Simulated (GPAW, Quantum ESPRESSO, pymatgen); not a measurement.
# How much do settings and programs move the PBE cell of Cu (Copper)?

The experiment: a structure determination of Cu (Copper) (doi:10.1007/BF01174717, 1988; from the Crystallography Open Database) gives coordinates of symmetry Fm-3m and, in the standard setting, a = 3.6130 Å, at 293 K. Of 3 other database entries left by a screen for date, conditions and known doubts (one for each paper, copies merged, outliers from papers on other subjects dropped), 3 agree within 0.3 % on the edges; their volumes differ by +0.1 to +0.2 %. The calculations give a static lattice, without the thermal and zero-point expansion that the measured cell holds, so a cell somewhat smaller than measured can be the better one. Before PBE is judged against this, how far do numerical settings and the program move its result?

Program: Quantum ESPRESSO 7.5. Level of theory: plane-wave DFT, scalar-relativistic, without spin-orbit coupling; levels PBE, program as each step says. Results are calculated unless marked as measured.

Most raw output is cut from this account.

### 1. Set-up

Symmetry: Fm-3m, No. 225, cubic system. Conventional cell: a = 3.613 Å, b = 3.613 Å, c = 3.613 Å, α = 90.00°, β = 90.00°, γ = 90.00°. Nearest to Cu lie 12 Cu at 2.55 Å.

Coordinates:

```cif
data_structure
_symmetry_space_group_name_H-M 'Fm-3m'
_symmetry_Int_Tables_number 225
_cell_length_a 3.6130
_cell_length_b 3.6130
_cell_length_c 3.6130
_cell_angle_alpha 90.000
_cell_angle_beta 90.000
_cell_angle_gamma 90.000
_cell_volume 47.16
loop_
_atom_site_label
_atom_site_type_symbol
_atom_site_symmetry_multiplicity
_atom_site_Wyckoff_symbol
_atom_site_fract_x
_atom_site_fract_y
_atom_site_fract_z
_atom_site_occupancy
Cu1 Cu 4 a 0.00000 0.00000 0.00000 1
```

### 2. PBE, the base run (Quantum ESPRESSO, GBRV 1.5 ultrasoft)

The work starts with PBE at the base settings of this series. The cutoff is 544 eV.

The input, pw.in:

```
&control
  calculation = 'vc-relax'
  pseudo_dir = './'
  outdir = './tmp'
  disk_io = 'none'
  tstress = .true.
  tprnfor = .true.
  forc_conv_thr = 3.89e-04
  etot_conv_thr = 1.0e-4
  nstep = 60
/
&system
  ibrav = 0
  nat = 1
  ntyp = 1
  ecutwfc = 40
  ecutrho = 240
  occupations = 'smearing'
  smearing = 'fd'
  degauss = 0.00367
/
&electrons
  conv_thr = 5.0e-09
  mixing_beta = 0.4
  electron_maxstep = 120
/
&ions
/
&cell
  press_conv_thr = 0.15
/
ATOMIC_SPECIES
  Cu 63.546 cu_pbe_v1.2.uspp.F.UPF
CELL_PARAMETERS angstrom
  0.00000000 1.80650000 1.80650000
  1.80650000 0.00000000 1.80650000
  1.80650000 1.80650000 0.00000000
ATOMIC_POSITIONS crystal
  Cu 0.00000000 0.00000000 0.00000000
K_POINTS automatic
  16 16 16 0 0 0
```

Command:

```bash
OMP_NUM_THREADS=1 mpirun -n 4 pw.x -nk 4 -in pw.in > pw.x.log
```

Wall time 16 s (4 MPI ranks of Arm Neoverse N1, shared host); peak memory 0.2 GiB; 62 s of CPU time.

Step by step:

```tsv
step	energy less that of the first step (eV)	largest force (eV/Å)	volume (Å³)
1	0.0000	0.0000	11.79
2	-0.0011	0.0000	11.93
3	-0.0014	0.0000	11.93
```

```tsv
conventional cell, symmetrised	before	after	change
a (Å)	3.613	3.627	+0.4 %
b (Å)	3.613	3.627	+0.4 %
c (Å)	3.613	3.627	+0.4 %
volume (Å³/atom)	11.79	11.93	+1.2 %
```

Final coordinates:

```
Cu
1.0
     0.00000    1.81363    1.81363
     1.81363    0.00000    1.81363
     1.81363    1.81363    0.00000
Cu
1
Cartesian
  0.0000 0.0000 0.0000
```

Quantum ESPRESSO ends a cell relaxation with one calculation on a basis chosen anew, whose energy isn't comparable with those of the walk. The program keeps the symmetry of the start, so no distortion to lower symmetry was tested.

Conventional cell: a = 3.6273 Å (+0.39 %); volume 11.931 Å³ an atom.

PBE: volume error +1.2 %.

### 3. PBE, k-mesh 8×8×8

This run takes the base input with another k-mesh, to see whether the cell has converged in Brillouin-zone sampling.

Edit pw.in of step 2 so:

```diff
@@ -40,2 +40,2 @@
 K_POINTS automatic
-  16 16 16 0 0 0
+  8 8 8 0 0 0
```

The job ended after 8.4 s (4 MPI ranks; peak memory 0.2 GiB; 34 s of CPU time).

Conventional cell: a = 3.6353 Å (+0.62 %); volume 12.010 Å³ an atom.

PBE, k-mesh 8×8×8: volume error +1.9 %, against +1.2 % for PBE; the edges move by 0.22 % at most.

### 4. PBE, cutoff 735 eV

This run takes the base input with another plane-wave cutoff, for wavefunctions and density alike. Stress converges more slowly with the basis than energy does, so cells feel a low cutoff first.

Edit pw.in of step 3 so:

```diff
@@ -15,4 +15,4 @@
   ntyp = 1
-  ecutwfc = 40
-  ecutrho = 240
+  ecutwfc = 54
+  ecutrho = 324
   occupations = 'smearing'
@@ -40,2 +40,2 @@
 K_POINTS automatic
-  8 8 8 0 0 0
+  16 16 16 0 0 0
```

The job ended after 52 s (4 MPI ranks; peak memory 0.23 GiB; 3.4 min of CPU time).

Conventional cell: a = 3.6262 Å (+0.37 %); volume 11.921 Å³ an atom.

PBE, cutoff 735 eV: volume error +1.1 %, against +1.2 % for PBE; the edges move by 0.03 % at most.

### 5. PBE (GPAW)

PBE is run once more in GPAW, as an independent check.

An ASE script drives it: GPAW 26.7.0, plane waves to 700 eV, k-mesh 16×16×16, Fermi–Dirac 0.05 eV, symmetry fixed, BFGS on atoms and cell to 0.01 eV/Å.

Command:

```bash
OMP_NUM_THREADS=1 mpirun -n 4 gpaw python run.py > run.log
```

Conventional cell: a = 3.6336 Å (+0.57 %); volume 11.994 Å³ an atom.

PBE (GPAW): volume error +1.7 %, against +1.2 % for PBE; the edges move by 0.18 % at most.

### 6. All runs together

```tsv
run	Δa (%)	ΔV (%)	wall time
PBE	+0.39	+1.2	16 s
PBE, k-mesh 8×8×8	+0.62	+1.9	8.4 s
PBE, cutoff 735 eV	+0.37	+1.1	52 s
PBE (GPAW)	+0.57	+1.7	–
```

Quantum ESPRESSO times are on 4 MPI ranks of Arm Neoverse N1, shared host.

### 7. Results

| Property | Result |
| --- | --- |
| measured volume | 11.791 Å³ an atom |
| PBE, base settings | 11.931 Å³ an atom (+1.2 %) |
| range over the runs of the table | +1.1 to +1.9 % |

Among the runs of the table, settings and programs move the PBE volume by 0.7 points at most (PBE, k-mesh 8×8×8) and single edges by 0.22 %, against a volume error of +1.2 % in the base run. A higher cutoff moves no edge by more than 0.03 %; the mesh wasn't tightened in the runs shown. Across programs and their potentials the volume differs by +0.5 points (PBE (GPAW)); their own cutoffs and meshes weren't tested, so this compares set-ups and not programs. Thermal and zero-point motion add to the measured volume, from a few tenths of a percent in stiff or open networks to a few percent in soft salts, soft metals and crystals of the lightest elements. A static lattice lacks it, so the fair target lies below the measured volume, by an amount that wasn't calculated. The other entries differ from the reference by up to 0.2 % in volume. The series held 14 more runs that this account leaves out, of which 2 used unsound settings on purpose and 4 others didn't finish. Their results may lie outside the ranges given here.

[Logs are printed without paths, hosts, clocks, repeated set-up lines and the standing remarks that a program may print on its own settings, such as how far it seeks lower states.]

[Hosts, paths, dates, database ids (printed as entryN), source tags and the programs' standing remarks are cut or masked in the printed files.]

[Quantum ESPRESSO's closing line is left out.]
